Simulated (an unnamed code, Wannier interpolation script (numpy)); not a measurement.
# Strain and the Hall conductivities of SnP, part 2 of 2

How sensitive is the Hall response of SnP to the lattice?

unnamed code; PBEsol, plane waves, spinors with spin–orbit coupling; Wannier interpolation.

So far. Step 6 (The Wannier set): The run wrote the overlaps, projections and energies for the next step. Step 8 (SCF on spinors, the unnamed code): The run, held to time reversal, converged; its Fermi energy lies at 10.71 eV on this program's zero.

## 9. Overlaps and projections

Level of this step: PBEsol plane-wave DFT on spinors with spin-orbit coupling, PAW potentials; Wannier functions (unnamed code).

The Wannier step is made anew for this run.

Trial orbitals: Sn 5s, Sn 5p, P 3s and P 3p (16 spinor functions). The windows are counted from the Fermi energy of the run before: outer to 13.1 eV above it, frozen to 2.5 eV.

Input file input.yaml:

```yaml
crystal:
  lattice:
    - [0.0, 2.75126032, 2.75126032]
    - [2.75126032, 0.0, 2.75126032]
    - [2.75126032, 2.75126032, 0.0]
  atoms:
    - { symbol: Sn, position: [0.5, 0.5, 0.5] }
    - { symbol: P, position: [0.0, 0.0, 0.0] }
kpoints:
  mp_grid: { grid: [7, 7, 7] }
scf:
  occupations: { method: fermi_dirac, width: 0.05 }
  n_extra_bands: 9
  max_iter: 120
hamiltonian:
  xc: pbesol
magnetization:
  noncollinear: true
  spin_orbit: true
checkpoint:
  read: ck
output:
  wannier:
    kmesh: [4, 4, 4]
    projections:
      - { species: Sn, l: s, shell: 5 }
      - { species: Sn, l: p, shell: 5 }
      - { species: P, l: s, shell: 3 }
      - { species: P, l: p, shell: 3 }
    seedname: w
    disentanglement: { window: [-2.96, 23.83], frozen_window: [-2.96, 13.19] }
```

On the command line:

```
$ dft run input.yaml --threads 2 --pin off --max-ram 5120MiB --backend cpu --events-out ev --progress --plain --runs-dir out
```

Numbers of over 12 decimals in the logs are rounded to 6 here.

The log of the run:

```text
[...]
Crystal: 2 atoms, lattice volume = 41.651 Å³
Basis set: ecut = 420 eV, 869 PW (Γ)
Bands: 28, of which v1, the nominal top of the filled ones, is band 19 counted from 1 (18 counted from 0)
Symmetry: 48 space group operations + 48 with time reversal
[...]
k-points: 20 of 343
Projection manifold: j_resolved (fully-relativistic pseudo-atomic orbitals)
[...]
k-point 0: bands = [... 15 lower, 9.1345, 9.3642, 9.3642, 9.3642, 9.3642, 16.2234, 16.2234, 16.2891, ... 5 higher]
  k-point 1: bands = [... 15 lower, 9.2414, 9.3825, 9.3825, 11.0469, 11.0469, 14.7646, 14.7646, 15.1784, ... 5 higher]
  k-point 2: bands = [... 15 lower, 9.3919, 9.4936, 9.4936, 11.7293, 11.7293, 13.0789, 13.0789, 13.4312, ... 5 higher]
  k-point 19: bands = [... 15 lower, 5.1643, 6.3125, 6.3125, 10.8282, 10.8282, 13.5563, 13.5563, 15.8682, ... 5 higher]
[key lines of the parts left out:]
SCF converged after 3 iterations
Magnetization: |M| = 0.0000 μB,  M = (+0.0000, +0.0000, +0.0000) μB
Free energy (F): -6692.009127 eV
Fermi energy:    10.709210 eV
```

The job ended after 7.3 s (2 threads of Arm Neoverse V1, shared host; peak memory 0.41 GiB).

The run warns that some states missed the solver's threshold; the test on the path below shows whether that reached the model.

The run wrote the overlaps, projections and energies for the next step.

## 10. Sums over the zone

The script again builds its own model from the overlaps and sums it.

Input file berry.in:

```
seed = w
model = projections
fermi_energy = 10.70921
temperature = 300
threads = 2
electrons = 9
meshes = 32 32 32  64 64 64  100 100 100
reduce_mesh = true
outer_window = -2.96 22.99
frozen_window = -2.96 13.44
subspace_iterations = 15
spread_steps = 150
start = atomic
broadening = 0.2
bands_file = bands.tsv
path = 0 0 0  0.5 0 0.5  0.625 0.25 0.625  0.375 0.375 0.75  0 0 0  0.5 0.5 0.5
check_window = 1.5
```

On the command line:

```
$ python berry.py berry.in
```

The log of the run:

```text
Wannier interpolation of Berry-phase quantities

 bands 40, functions 16, k-points 64 (4 4 4), neighbours 8
 states in the outer window: 20 to 28; frozen: 10 to 14
 subspace: Omega_I = 23.2188 A^2 after 15 iterations; least singular value of the projections 2.46e-12; spread descent 102 steps; share on the trial orbitals 0.9887
 total spread 34.6787 A^2
   n      centre (A)                     spread (A^2)
   1    2.7516    2.7514    2.7513     1.5320
   2    2.7511    2.7511    2.7513     1.5320
   3    2.7516    2.7516    2.7512     2.7656
   4    2.7510    2.7510    2.7512     2.7659
   5    2.7509    2.7513    2.7515     2.7660
   6    2.7514    2.7512    2.7509     2.7664
[...]
sums are averaged over 96 operations of the point group (48 with time reversal)
 Fermi level of the model for 9 electrons at 300 K: 10.5778 eV (-131 meV from the typed one)

 bands on the path within 1.5 eV of the Fermi level: miss against the run's own, r.m.s. 69.5 meV, largest 200 meV (408 levels)
 model ready after 4 s

 anomalous Hall conductivity at the Fermi level (S/cm)
   mesh            T = 0: yz          zx          xy    |  T: yz          zx          xy       seconds   points summed
   32   32   32          0.0         0.0         0.0  |         0.0         0.0         0.0       8.6     32768
   64   64   64          0.0         0.0         0.0  |         0.0         0.0         0.0       2.6      9280
  100  100  100          0.0         0.0         0.0  |         0.0         0.0         0.0       7.8     29120
 mesh 32 32 32: spin Hall z:xy x:yz y:zx      85.6      85.6      85.6; orbital    -943.0    -943.0    -943.0; Nernst   0.000   0.000   0.000
 mesh 64 64 64: spin Hall z:xy x:yz y:zx      86.2      86.2      86.2; orbital    -943.5    -943.5    -943.5; Nernst   0.000   0.000   0.000
 mesh 100 100 100: spin Hall z:xy x:yz y:zx      86.0      86.0      86.0; orbital    -943.7    -943.7    -943.7; Nernst   0.000   0.000   0.000
 largest part removed by the averaging on the shifted mesh 32 32 32 (noise of model and mesh): ahc 0, shc 3, ohc 3

 at the Fermi level, T = 300 K: states below 8.999, density of states 0.617 /eV a cell
[...]
plasma energies xx yy zz (eV):    8.850    8.850    8.850
[...]
spin Hall conductivity ((hbar/e) S/cm); rows current, columns field
   x         0.0        0.0        0.0
             0.0        0.0       86.0
             0.0      -86.0        0.0
   y         0.0        0.0      -86.0
             0.0        0.0        0.0
            86.0        0.0        0.0
   z         0.0       86.0        0.0
           -86.0        0.0        0.0
             0.0        0.0        0.0
 orbital (atom-centred) Hall conductivity ((hbar/e) S/cm); rows current, columns field
   x         0.0        0.0        0.0
             0.0        0.0     -943.7
             0.0      943.7        0.0
   y         0.0        0.0      943.7
             0.0        0.0        0.0
          -943.7        0.0        0.0
   z         0.0     -943.7        0.0
           943.7        0.0        0.0
             0.0        0.0        0.0
[...]
done after 23 s
```

Elapsed: 24 s, on 2 threads; peak memory 0.12 GiB.

The model misses the run's bands near the Fermi energy by more than 50 meV r.m.s. or 400 meV, so its sums are not taken as properties.

This step gave:

```yaml
least_singular_value_of_the_projections: 2.46e-12
miss_along_the_path_near_the_fermi_energy_r_m_s: 0.06949 eV
miss_along_the_path_near_the_fermi_energy_largest: 0.1998 eV
```

## 11. What came out

```yaml
comparison: none obtained
```

**Reading.** Fewer than two runs gave values that stand (unstrained: the model missed its limits, axial strain +0.080: the model missed its limits and volume strain -0.030: the model missed its limits), so the series gives no comparison.

[Logs and program files are shortened in this print: banners, set-up blocks, solver, clock and traceback lines can be left out without a mark of their own.]

[Logs are printed without paths, hosts, clocks, repeated set-up lines and the standing remarks that a program may print on its own settings, such as how far it seeks lower states.]

[Hosts, paths, dates, database ids (printed as entryN), source tags and the programs' standing remarks are cut or masked in the printed files.]

[Where a cell is said to come from a database of computed structures, the database is the Materials Project.]

[Lattice constants of own cells that a recipe calls measured were typed without a cited source.]
